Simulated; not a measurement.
# A hole started on one O atom in CaMoO4 (I4_1/a)

Aim: find out whether an added hole stays on one O atom in CaMoO4 (I4_1/a) by distorting the lattice there, how its energy compares with the band edge, and how the answer depends on the level of theory. The model is a cell of 144 host atoms.

Method: plane-wave PAW DFT, PBE0 form with 0.245 exact exchange; relaxation of all atoms of a supercell at fixed charge in a uniform background.

In doubt: the hybrid run may have settled on a false gap or state, so the values of those runs are not to be relied on.

## 1. The structure

The cell holds 144 atoms: 24 Ca, 24 Mo and 96 O. Its edges and angles: a = 13.490 Å, b = 13.490 Å, c = 20.236 Å, α = 134.6°, β = 134.6°, γ = 66.1°. It derives from CaMoO4 (space group I4_1/a). Nearest the centre at fractional (0.538, 0.592, 0.530): O129 at 0.01 Å, Mo52 at 1.92 Å, Ca133 at 2.43 Å, Ca86 at 2.46 Å, O137 at 2.75 Å, O89 at 2.76 Å, O54 at 2.85 Å, O19 at 2.86 Å. The cell carries charge +1.

The host's dielectric constants go in as inputs: (4.06, 4.06, 4.11) for the electrons alone, (12.77, 12.77, 10.32) with the ions, computed on the host (DFPT, PBEsol).

The cell's shortest repeat is 12.4 Å.

The centre named in tables marks the trial (one O atom), and distances without another origin count from it. The distances above are those of the displaced start.

## 2. Relaxation with the hole, PBE0 (α = 0.245)

A share of exact exchange removes much of the self-interaction that would spread the carrier over the cell. Its share α is set to 1/ε∞ of the host. A carrier doesn't trap itself from the perfect lattice, where equivalent sites compete, so the atoms around the trial site start displaced and the spin starts there. The total moment is locked to that of one carrier.

Contents of qp1_M1_trap.hrelax/input.yaml:

```yaml
crystal:
  lattice:
    - [-5.20533097, 5.20533097, 11.30497496]
    - [5.20533097, -5.20533097, 11.30497496]
    - [7.80799646, 7.80799646, -16.95746244]
  atoms:
    - { symbol: Ca, position: [0.25, 0.25, 0.0] }
    - { symbol: Ca, position: [0.125, 0.375, 0.166667] }
[... 1 atom line left out ...]
    - { symbol: Mo, position: [0.375, 0.125, 0.166667] }
[... 1 atom line left out ...]
    - { symbol: O, position: [0.408119, 0.203716, 0.298286] }
[... 4 atom lines left out ...]
    - { symbol: O, position: [0.296284, 0.243713, 0.136269] }
    - { symbol: O, position: [0.466881, 0.421284, 0.201714] }
    - { symbol: Ca, position: [0.25, 0.25, 0.333333] }
[... 5 atom lines left out ...]
    - { symbol: O, position: [0.256287, 0.46069, 0.368381] }
    - { symbol: O, position: [0.33569, 0.033119, 0.636269] }
[... 3 atom lines left out ...]
    - { symbol: O, position: [0.466881, 0.421284, 0.535047] }
[... 17 atom lines left out ...]
    - { symbol: O, position: [0.408119, 0.703716, 0.298286] }
[... 1 atom line left out ...]
    - { symbol: O, position: [0.33569, 0.533119, 0.302935] }
    - { symbol: O, position: [0.03931, 0.591881, 0.197065] }
[... 3 atom lines left out ...]
    - { symbol: Ca, position: [0.25, 0.75, 0.333333] }
[... 2 atom lines left out ...]
    - { symbol: Mo, position: [0.361095, 0.627713, 0.497374] }
[... 1 atom line left out ...]
    - { symbol: O, position: [0.408119, 0.703716, 0.631619] }
[... 1 atom line left out ...]
    - { symbol: O, position: [0.33569, 0.533119, 0.636269] }
[... 1 atom line left out ...]
    - { symbol: O, position: [0.118713, 0.66431, 0.464953] }
    - { symbol: O, position: [0.296284, 0.743713, 0.469602] }
    - { symbol: O, position: [0.466881, 0.921284, 0.535047] }
[... 2 atom lines left out ...]
    - { symbol: Mo, position: [0.0, 0.5, 0.666667] }
[... 21 atom lines left out ...]
    - { symbol: Ca, position: [0.75, 0.25, 0.333333] }
    - { symbol: Ca, position: [0.625, 0.375, 0.5] }
[... 2 atom lines left out ...]
    - { symbol: O, position: [0.578716, 0.381287, 0.363731] }
[... 1 atom line left out ...]
    - { symbol: O, position: [0.756287, 0.46069, 0.368381] }
[... 2 atom lines left out ...]
    - { symbol: O, position: [0.618713, 0.16431, 0.464953] }
    - { symbol: O, position: [0.796284, 0.243713, 0.469602] }
[... 3 atom lines left out ...]
    - { symbol: Mo, position: [0.5, 0.0, 0.666667] }
[... 3 atom lines left out ...]
    - { symbol: O, position: [0.756287, 0.46069, 0.701714] }
    - { symbol: O, position: [0.83569, 0.033119, 0.969602] }
    - { symbol: O, position: [0.53931, 0.091881, 0.863731] }
[... 16 atom lines left out ...]
    - { symbol: Ca, position: [0.625, 0.875, 0.5] }
    - { symbol: Mo, position: [0.5, 0.5, 0.333333] }
[... 2 atom lines left out ...]
    - { symbol: O, position: [0.908119, 0.703716, 0.631619] }
[... 1 atom line left out ...]
    - { symbol: O, position: [0.83569, 0.533119, 0.636269] }
    - { symbol: O, position: [0.53931, 0.591881, 0.530398], spin: 1.0 }
    - { symbol: O, position: [0.618713, 0.66431, 0.464953] }
[... 2 atom lines left out ...]
    - { symbol: Ca, position: [0.75, 0.75, 0.666667] }
    - { symbol: Ca, position: [0.625, 0.875, 0.833333] }
    - { symbol: Mo, position: [0.5, 0.5, 0.666667] }
    - { symbol: Mo, position: [0.875, 0.625, 0.833333] }
    - { symbol: O, position: [0.578716, 0.881287, 0.697065] }
[... 1 atom line left out ...]
    - { symbol: O, position: [0.756287, 0.96069, 0.701714] }
[... 2 atom lines left out ...]
    - { symbol: O, position: [0.618713, 0.66431, 0.798286] }
    - { symbol: O, position: [0.796284, 0.743713, 0.802935] }
    - { symbol: O, position: [0.966881, 0.921284, 0.868381] }
  host:
    repeats: [2, 2, 3]
    atoms:
      - { symbol: Ca, position: [0.5, 0.5, 0.0] }
      - { symbol: Ca, position: [0.25, 0.75, 0.5] }
      # ... 10 more atoms of the perfect host
total_charge: 1
basis:
  ecutwfc: 420
  xc_grid: 2
hamiltonian:
  xc: { preset: pbe0, exx: 0.245 }
kpoints:
  mp_grid: { grid: [1, 1, 1] }
magnetization:
  spin_polarized: true
  initial_magnetization: 1
  spin_locking: { lock_magnetization: hard }
scf:
  occupations: { method: fixed }
  max_iter: 100
output:
  forces: true
  charged_corrections:
    epsilon: [4.06, 4.06, 4.11]
    static_epsilon: [12.77, 12.77, 10.32]
    defect_position: [0.538454, 0.592393, 0.530458]
relax:
  f_tol: 0.03
  max_steps: 45
  random_displacement: { amplitude: 0.02, seed: 7686 }
checkpoint:
  write: "../qp1_M1_trap.hrelax.run"
  compress: false
  write_wavefunctions: true
  write_every: 100000
```

Launch:

```console
dft run input.yaml --threads 32 --pin off --max-ram 84787MiB --backend cuda --events-out ev --progress --plain --runs-dir out --max-vram 78GiB
```

Numbers of over 12 decimals in the logs are rounded to 6 here.

Log:

```text
[... repeated set-up lines and file paths are left out, and long positions are rounded to six places ...]
Engine: dft, aarch64-unknown-linux-gnu
Pseudopotentials: kind: paw
Pseudopotential: Ca, paw, valence charge 10, recommended cutoff 420 eV (normal), Ca.paw
Pseudopotential: Mo, paw, valence charge 14, recommended cutoff 420 eV (normal), Mo.paw
Pseudopotential: O, paw, valence charge 6, recommended cutoff 420 eV (normal), O.paw
Functional definition: unnamed
  parameter a_1 = 0.245
  exchange = (1 - a_1)*pbe_x + a_1*exact_x
  correlation = pbe_c
davidson cushion auto → on  (no smearing: the cushion is to keep the highest requested band from converging to the state above it; pin scf.eigensolver.cushion to override)
device memory: the entry about to start is reckoned to put 9.7 GiB on a device that reports 152.7 GiB free (of which the cap on the GPU budget leaves the run 78.0 GiB)
GPU FFT provider: cuFFT
GPU libraries: cuBLAS 13.8.1, cuFFT 12.4.0, cuSOLVER 12.3.2
GPU matrix products: emulated (plane waves: as basis.precision tells), large ones in fixed point in workspaces of 1.00 GiB
Crystal: 144 atoms, lattice volume = 1837.882 Å³
Basis set: ecut = 420 eV, 35947 PW (Γ), exchange–correlation on 192×192×288 points (8 copies of the dense FFT grid, shifted against one another)
Bands: 720, of which v1, the nominal top of the filled ones, is band 576 counted from 1 (575 counted from 0)
Symmetry: 1 space group operations
k-points: 1
Non-local potential: Ca, projectors of the file, l = 0: 3, l = 1: 2, l = 2: 2
Non-local potential: Mo, projectors of the file, l = 0: 3, l = 1: 2, l = 2: 2, l = 3: 1
Non-local potential: O, projectors of the file, l = 0: 2, l = 1: 2, l = 2: 1
PAW form: soft (Blöchl's): semilocal exchange-correlation on the pseudo side does not see the compensation charge
PAW frozen core: Ca, regenerated for the run's functional, and the local potential with it (the file was generated under x = pbe(κ = 0.804, μ = 0.219515), c = pbe(β = 0.066725))
PAW frozen core: Mo, regenerated for the run's functional, and the local potential with it (the file was generated under x = pbe(κ = 0.804, μ = 0.219515), c = pbe(β = 0.066725))
PAW frozen core: O, regenerated for the run's functional, and the local potential with it (the file was generated under x = pbe(κ = 0.804, μ = 0.219515), c = pbe(β = 0.066725))
PAW one-centre angular grid: Ca, 110 points (default); XC on 64 Gauss nodes
PAW one-centre angular grid: Mo, 590 points (default); XC on 64 Gauss nodes
PAW one-centre angular grid: O, 110 points (default); XC on 64 Gauss nodes
Initial density: superposition of atomic densities (chi_scale 0.1, normalization cell, long waves kept (reshape's long-wave potential 0.04 eV rms))
Starting moments: Σ|m| = 1 μB on 1 of 144 sites
Initial wavefunctions: pseudopotential atomic-orbital guess
GPU buffer pool allocated for 1327104 grid points (all kernels)
GPU transforms: local potential and band sums: pruned to the plane-wave sphere, on 90×90×135
Functional: x = pbe(κ = 0.804, μ = 0.219515), c = pbe(β = 0.066725), warm-up for x = 0.755 pbe(κ = 0.804, μ = 0.219515) + 0.245 exact, c = pbe(β = 0.066725)
iter 1 solved again at ethr=4.87e-2 eV; its pass at ethr=1.00e-1 eV (dr2=5.61e2 eV) is discarded
SCF iter   1: F=—  HF=-217291.930572 eV  |Δ(HF+E_count)|=         —  Δρ=6.33e-2 (↑6.31e-2 ↓6.33e-2)  dr2=5.59e2  dr2_m=2.83e-1  M=1.000 μB ∫|m|=1.127 μB  Hψ=8579
preconditioner: auto → none  [insulator: Δε(μ)=0.455 eV  Ē_g=13.653 eV  n_scr=488 (ndim 8)  ℏωp=26.1 eV  f_vac=0.000]
SCF iter   2: F=—  HF=-217176.610906 eV  |Δ(HF+E_count)|=    1.15e2  Δρ=3.96e-2 (↑3.71e-2 ↓3.96e-2)  dr2=1.17e2  dr2_m=5.68e-1  M=1.000 μB ∫|m|=1.265 μB  Hψ=3648
SCF iter   3: F=—  HF=-217160.360763 eV  |Δ(HF+E_count)|=    1.63e1  Δρ=1.78e-2 (↑1.72e-2 ↓1.78e-2)  dr2=2.15e1  dr2_m=1.31e-1  M=1.000 μB ∫|m|=1.164 μB  Hψ=3449
SCF iter   4: F=—  HF=-217161.107166 eV  |Δ(HF+E_count)|=   7.46e-1  Δρ=1.79e-2 (↑1.16e-2 ↓1.79e-2)  dr2=2.24e1  dr2_m=4.68e-1  M=1.000 μB ∫|m|=1.218 μB  Hψ=3475
SCF iter   5: F=—  HF=-217158.369655 eV  |Δ(HF+E_count)|=    2.74e0  Δρ=1.04e-2 (↑5.99e-3 ↓1.04e-2)  dr2=3.73e0  dr2_m=3.08e-1  M=1.000 μB ∫|m|=1.261 μB  Hψ=3238
SCF iter   6: F=—  HF=-217158.900209 eV  |Δ(HF+E_count)|=   5.31e-1  Δρ=9.38e-3 (↑6.25e-3 ↓9.38e-3)  dr2=5.87e0  dr2_m=1.13e-1  M=1.000 μB ∫|m|=1.212 μB  Hψ=3559
SCF iter   7: F=—  HF=-217158.399466 eV  |Δ(HF+E_count)|=   5.01e-1  Δρ=3.62e-3 (↑2.64e-3 ↓3.62e-3)  dr2=6.02e-1  dr2_m=4.59e-2  M=1.000 μB ∫|m|=1.225 μB  Hψ=3180
SCF iter   8: F=—  HF=-217158.420437 eV  |Δ(HF+E_count)|=   2.10e-2  Δρ=5.33e-3 (↑2.28e-3 ↓5.33e-3)  dr2=1.44e0  dr2_m=7.25e-2  M=1.000 μB ∫|m|=1.228 μB  Hψ=3479  recentre
SCF iter   9: F=—  HF=-217158.368266 eV  |Δ(HF+E_count)|=   5.22e-2  Δρ=3.67e-3 (↑9.41e-4 ↓3.67e-3)  dr2=3.53e-1  dr2_m=6.81e-2  M=1.000 μB ∫|m|=1.252 μB  Hψ=3184
SCF iter  10: F=—  HF=-217158.358178 eV  |Δ(HF+E_count)|=   1.01e-2  Δρ=1.14e-3 (↑7.36e-4 ↓1.14e-3)  dr2=5.47e-2  dr2_m=7.46e-3  M=1.000 μB ∫|m|=1.237 μB  Hψ=3211
SCF iter  11: F=—  HF=-217158.361164 eV  |Δ(HF+E_count)|=   2.99e-3  Δρ=3.64e-3 (↑5.24e-4 ↓3.64e-3)  dr2=3.96e-1  dr2_m=5.78e-2  M=1.000 μB ∫|m|=1.264 μB  Hψ=3218  recentre
SCF iter  12: F=—  HF=-217158.364971 eV  |Δ(HF+E_count)|=   3.81e-3  Δρ=1.26e-3 (↑4.75e-4 ↓1.26e-3)  dr2=6.49e-2  dr2_m=5.89e-3  M=1.000 μB ∫|m|=1.243 μB  Hψ=3198
SCF iter  13: F=—  HF=-217158.361983 eV  |Δ(HF+E_count)|=   2.99e-3  Δρ=1.05e-3 (↑3.25e-4 ↓1.05e-3)  dr2=2.91e-2  dr2_m=5.35e-3  M=1.000 μB ∫|m|=1.247 μB  Hψ=3168
SCF iter  14: F=—  HF=-217158.360765 eV  |Δ(HF+E_count)|=   1.22e-3  Δρ=8.38e-4 (↑2.47e-4 ↓8.38e-4)  dr2=2.01e-2  dr2_m=3.27e-3  M=1.000 μB ∫|m|=1.250 μB  Hψ=3168
SCF iter  15: F=—  HF=-217158.360454 eV  |Δ(HF+E_count)|=   3.11e-4  Δρ=5.89e-4 (↑1.58e-4 ↓5.89e-4)  dr2=7.49e-3  dr2_m=1.79e-3  M=1.000 μB ∫|m|=1.255 μB  Hψ=3168
SCF iter  16: F=—  HF=-217158.361911 eV  |Δ(HF+E_count)|=   1.46e-3  Δρ=4.24e-4 (↑1.05e-4 ↓4.24e-4)  dr2=3.42e-3  dr2_m=9.98e-4  M=1.000 μB ∫|m|=1.259 μB  Hψ=3176
SCF iter  17: F=—  HF=-217158.362019 eV  |Δ(HF+E_count)|=   1.08e-4  Δρ=3.89e-4 (↑7.45e-5 ↓3.89e-4)  dr2=3.71e-3  dr2_m=7.72e-4  M=1.000 μB ∫|m|=1.261 μB  Hψ=3176
SCF iter  18: F=—  HF=-217158.361983 eV  |Δ(HF+E_count)|=   3.58e-5  Δρ=2.92e-4 (↑5.69e-5 ↓2.92e-4)  dr2=1.72e-3  dr2_m=4.47e-4  M=1.000 μB ∫|m|=1.262 μB  Hψ=3176
SCF iter  19: F=—  HF=-217158.361921 eV  |Δ(HF+E_count)|=   6.21e-5  Δρ=9.30e-5 (↑8.65e-5 ↓9.30e-5)  dr2=3.34e-4  dr2_m=7.66e-5  M=1.000 μB ∫|m|=1.263 μB  Hψ=3184
[...]
relax step   5: F+E_penalty+E_count = -217199.40908604 eV  Δ(F+E_penalty+E_count) = +1.528e-3 eV  max|allowed force component| = 2.519e-1 eV/Å  Δτ_max = 0.1129 Å  (26 SCF iters, dr2 threshold 1.36e-6 eV, rejected (line search))
relax step   6: F+E_penalty+E_count = -217199.43689893 eV  Δ(F+E_penalty+E_count) = -2.628e-2 eV  max|allowed force component| = 5.392e-2 eV/Å  Δτ_max = 0.0549 Å  (27 SCF iters, accepted)
relax step   7: F+E_penalty+E_count = -217199.44488365 eV  Δ(F+E_penalty+E_count) = -7.985e-3 eV  max|allowed force component| = 8.890e-2 eV/Å  Δτ_max = 0.0520 Å  (26 SCF iters, accepted)
relax step   8: F+E_penalty+E_count = -217199.44907627 eV  Δ(F+E_penalty+E_count) = -4.193e-3 eV  max|allowed force component| = 4.582e-2 eV/Å  Δτ_max = 0.0385 Å  (23 SCF iters, dr2 threshold 1.67e-6 eV, accepted)
relax step   9: F+E_penalty+E_count = -217199.45146495 eV  Δ(F+E_penalty+E_count) = -2.389e-3 eV  max|allowed force component| = 5.684e-2 eV/Å  Δτ_max = 0.0421 Å  (23 SCF iters, accepted)
relax step  10: F+E_penalty+E_count = -217199.45241785 eV  Δ(F+E_penalty+E_count) = -9.529e-4 eV  max|allowed force component| = 3.664e-2 eV/Å  Δτ_max = 0.0082 Å  (17 SCF iters, accepted)
iter 1 solved again at ethr=6.41e-7 eV; its pass at ethr=1.00e-1 eV (dr2=7.37e-3 eV) is discarded
SCF iter   1: F=—  HF=-217199.420572 eV  |Δ(HF+E_count)|=         —  Δρ=2.60e-4 (↑2.23e-4 ↓2.60e-4)  dr2=8.61e-3  dr2_m=8.64e-5  M=1.000 μB ∫|m|=1.283 μB  Hψ=7941
SCF iter   2: F=—  HF=-217199.453339 eV  |Δ(HF+E_count)|=   3.28e-2  Δρ=1.92e-4 (↑1.67e-4 ↓1.92e-4)  dr2=2.21e-3  dr2_m=5.85e-5  M=1.000 μB ∫|m|=1.284 μB  Hψ=4574
SCF iter   3: F=—  HF=-217199.453861 eV  |Δ(HF+E_count)|=   5.23e-4  Δρ=1.37e-4 (↑1.17e-4 ↓1.37e-4)  dr2=7.24e-4  dr2_m=3.50e-5  M=1.000 μB ∫|m|=1.284 μB  Hψ=3376
SCF iter   4: F=—  HF=-217199.453633 eV  |Δ(HF+E_count)|=   2.28e-4  Δρ=7.19e-5 (↑5.73e-5 ↓7.19e-5)  dr2=1.53e-4  dr2_m=1.35e-5  M=1.000 μB ∫|m|=1.284 μB  Hψ=3425
SCF iter   5: F=—  HF=-217199.453613 eV  |Δ(HF+E_count)|=   1.99e-5  Δρ=3.63e-5 (↑3.33e-5 ↓3.63e-5)  dr2=6.54e-5  dr2_m=3.33e-6  M=1.000 μB ∫|m|=1.284 μB  Hψ=4144
SCF iter   6: F=—  HF=-217199.453599 eV  |Δ(HF+E_count)|=   1.39e-5  Δρ=1.60e-5 (↑1.47e-5 ↓1.60e-5)  dr2=7.31e-6  dr2_m=1.12e-6  M=1.000 μB ∫|m|=1.284 μB  Hψ=3442
SCF iter   7: F=—  HF=-217199.453600 eV  |Δ(HF+E_count)|=   3.19e-7  Δρ=1.01e-5 (↑7.65e-6 ↓1.01e-5)  dr2=6.13e-6  dr2_m=3.18e-7  M=1.000 μB ∫|m|=1.284 μB  Hψ=4171
SCF iter   8: F=-217199.453597 eV  HF=-217199.453599 eV  |Δ(HF+E_count)|=   1.09e-6  Δρ=5.31e-6 (↑4.03e-6 ↓5.31e-6)  dr2=1.56e-6  dr2_m=1.16e-7  M=1.000 μB ∫|m|=1.284 μB  Hψ=3406
SCF 30 stopped early in 8 iterations: F = -217199.453597 eV  dr2 = 1.56e-6
  Residual-converged pass: ⟨swp⟩=2.0  Hψ=2887  notcnv=0  max |occ|·‖R‖ = 5.3e-6 eV (tolerance 6.7e-6 eV)  dr2=1.56e-6  dr2_m=1.17e-7  dr2_onsite=6.16e-8  max |Δocc| = 0.0e0
hybrid outer 1: dexx = +3.846e-2 eV, tail = 6.63e-5 eV
SCF iter   1: F=—  HF=-217199.452771 eV  |Δ(HF+E_count)|=         —  Δρ=6.50e-6 (↑6.50e-6 ↓6.50e-6)  dr2=2.93e-6  dr2_m=3.89e-8  M=1.000 μB ∫|m|=1.284 μB  Hψ=4040
SCF iter   2: F=—  HF=-217199.452771 eV  |Δ(HF+E_count)|=   3.94e-7  Δρ=5.48e-6 (↑5.48e-6 ↓5.35e-6)  dr2=1.34e-6  dr2_m=2.60e-8  M=1.000 μB ∫|m|=1.284 μB  Hψ=3538
SCF iter   3: F=—  HF=-217199.452771 eV  |Δ(HF+E_count)|=   3.34e-7  Δρ=3.04e-6 (↑2.89e-6 ↓3.04e-6)  dr2=2.74e-7  dr2_m=1.47e-8  M=1.000 μB ∫|m|=1.284 μB  Hψ=3551
SCF iter   4: F=—  HF=-217199.452771 eV  |Δ(HF+E_count)|=   3.75e-8  Δρ=1.49e-6 (↑1.21e-6 ↓1.49e-6)  dr2=7.38e-8  dr2_m=5.92e-9  M=1.000 μB ∫|m|=1.284 μB  Hψ=4149
SCF iter   5: F=—  HF=-217199.452771 eV  |Δ(HF+E_count)|=   1.06e-8  Δρ=7.63e-7 (↑6.05e-7 ↓7.63e-7)  dr2=2.51e-8  dr2_m=2.87e-9  M=1.000 μB ∫|m|=1.284 μB sched 6.04e-12)  Hψ=3367
SCF iter   6: F=-217199.452771 eV  HF=-217199.452771 eV  |Δ(HF+E_count)|=   2.27e-9  Δρ=5.08e-7 (↑3.46e-7 ↓5.08e-7)  dr2=6.09e-9  dr2_m=1.55e-9  M=1.000 μB ∫|m|=1.284 μB sched 2.02e-12)  Hψ=3321
SCF 31 converged in 6 iterations: F = -217199.452771 eV  dr2 = 6.09e-9
  Residual-converged pass: ⟨swp⟩=2.0  Hψ=2829  notcnv=0  max |occ|·‖R‖ = 1.2e-6 eV (tolerance 1.9e-6 eV)  dr2=6.34e-9  dr2_m=1.57e-9  dr2_onsite=4.72e-10  max |Δocc| = 0.0e0
hybrid outer 2: dexx = +1.305e-6 eV, tail = 1.99e-8 eV, Δε = 7.68e-4 eV (about 2.09e-5 eV left of the loop's levels), ΔF = 2.23e-2 eV/Å (tail 2.64e-3)
this state was not tested for a lower state beside it, because the functional holds exact exchange (a hybrid, or Hartree-Fock), whose exchange loop this test does not read (fock_operator); [...]
relax step  11: F+E_penalty+E_count = -217199.45277108 eV  Δ(F+E_penalty+E_count) = -3.532e-4 eV  max|allowed force component| = 1.691e-2 eV/Å  Δτ_max = 0.0055 Å  (14 SCF iters, accepted)
hybrid SCF converged: 2 outer / 14 inner (+0 warm-up), last move |dexx| = 1.30e-6 eV, tail = 1.99e-8 eV
Magnetization: 1.0000 μB (576.0000 up, 575.0000 down)
Absolute magnetization: 1.2860 μB (∫|ρ↑−ρ↓|, with the PAW one-centre terms)
Spin contamination: 0.0116 ħ² per cell (⟨S²⟩ above its minimum at these occupations)
Per-site moments (μB) at R_I (Å): [(-3.0471067635281887e-5, 0.997594), (6.497168525443636e-5, 0.986624), (-0.000169097, 0.725241), [... 6 left out ...]
Free energy (F): -217199.452771 eV
Harris-Foulkes:  -217199.452771 eV  (|F-HF|=4.37e-9)
Internal energy: -217199.452771 eV  (E = F + TS)
E sigma→0 (E₀):  -217199.452771 eV
Fermi energy:    5.748709 (↑ 5.745969, ↓ 5.748709) eV
--- Per-component energies (eV) ---
  E_band       = -11482.827143
  E_kinetic    = 34118.747704
  E_local      = -81206.548758  (includes V_loc(G=0)·N_el)
  E_nonlocal   = 9343.162868
  E_hartree    = 28010.204631
  E_xc         = -11474.886467
  E_vxc        = -14460.820261  (∫ρ·V_xc dr)
  E_exx        = -3940.507192  (= α·E_x^exact, valence–valence)
  E_paw        = -111981.210863  (= ΣΔE_a)
  E_vpaw       = -7416.998903  (= ΣTr[D̂ρ^β])
  E_aug_tail   = 0.235582  (compensation charges beyond the density's cutoff)
  E_ewald      = -80052.692863
  E_core_change = -15.957410  (= ΣΔE_core)
  E_smearing   = -0.000000  (= −TS)
  E_closure    = -0.000003  (closes the sum)
  E_deformation_potential = 16.711071  (in the stress; not in F)
  Σ components = -217199.452771   (vs F -217199.452771, Δ=0.00e0)
--- Forces (eV/Å), atoms counted from 1 ---
  atom   1  Ca     0.00055073    -0.00159070    -0.00006147
  atom   2  Ca     0.00332394     0.00208602    -0.00053060
  [... 4 atoms left out ...]
  [... 138 more lines of this table ...]
  max |Σ_I F_I| component: 2.32e-4 eV/Å
--- Charged-cell corrections in eV (Makov–Payne, q = +1.000 e, ε = [12.770, 12.770, 10.320]) ---
  F (periodic)     = -217199.452771  (uncorrected; the corrections below are reported, never added to it)
  E_corr1          = +0.142239  (monopole, q²α_M/2ε̄L, of the cell on which ε is isotropic)
  F Makov-Payne    = -217199.310532  (F + E_corr1; no measured alignment; for a localised charge, not one spread in a band: unchecked)
  no potential alignment in this run, which stands beside a crystal: run the host's input off dft write-host-input, and read the two finished runs by dft place-levels (neither reads a slab, a wire or a sheet, whose cell leaves a vacuum)
--- Band table (eV) ---
  k-point 0 ↑: bands = ["-59.3292", "-58.9589", "-58.6796", "-58.6706", "-58.6641", "-58.6514", "-58.6491", "-58.6408", "-58.6405", [... rest cut ...]
  k-point 0 ↓: bands = ["-59.3765", "-58.9792", "-58.6799", "-58.6713", "-58.6642", "-58.6523", "-58.6493", "-58.6412", "-58.6406", [... rest cut ...]
  guard bands above this table: 66 of the run's 720 bands. The solve was not asked for them (output.publish_guard_bands: true or output.eigenvalues: true publishes all)
--- Relaxed structure (11 steps of the walk, 10 accepted, 0 SCFs on fresh bases) ---
  F+E_penalty+E_count = -217199.45277108 eV   max|allowed force component| = 1.691e-2 eV/Å
  atoms:
    - { symbol: Ca, position: [0.249382, 0.248639, -0.000986] }
    - { symbol: Ca, position: [0.120704, 0.372575, 0.162860] }
    [... 4 atoms left out ...]
  [... 138 more lines of this table ...]
```

It took 5.5 min on 1 × NVIDIA GB200 with 32 threads of Arm Neoverse V2, shared host; peak memory 4.1 GiB.

(Continued in part 2 of 2.)

[Logs are printed without paths, hosts, clocks, repeated set-up lines and the standing remarks that a program may print on its own settings, such as how far it seeks lower states.]

[Hosts, paths, dates, database ids (printed as entryN), source tags and the programs' standing remarks are cut or masked in the printed files.]

[For some hosts the program warned that the k-mesh of the response run may be too coarse for force constants and the static dielectric constant; such warnings are not shown here.]
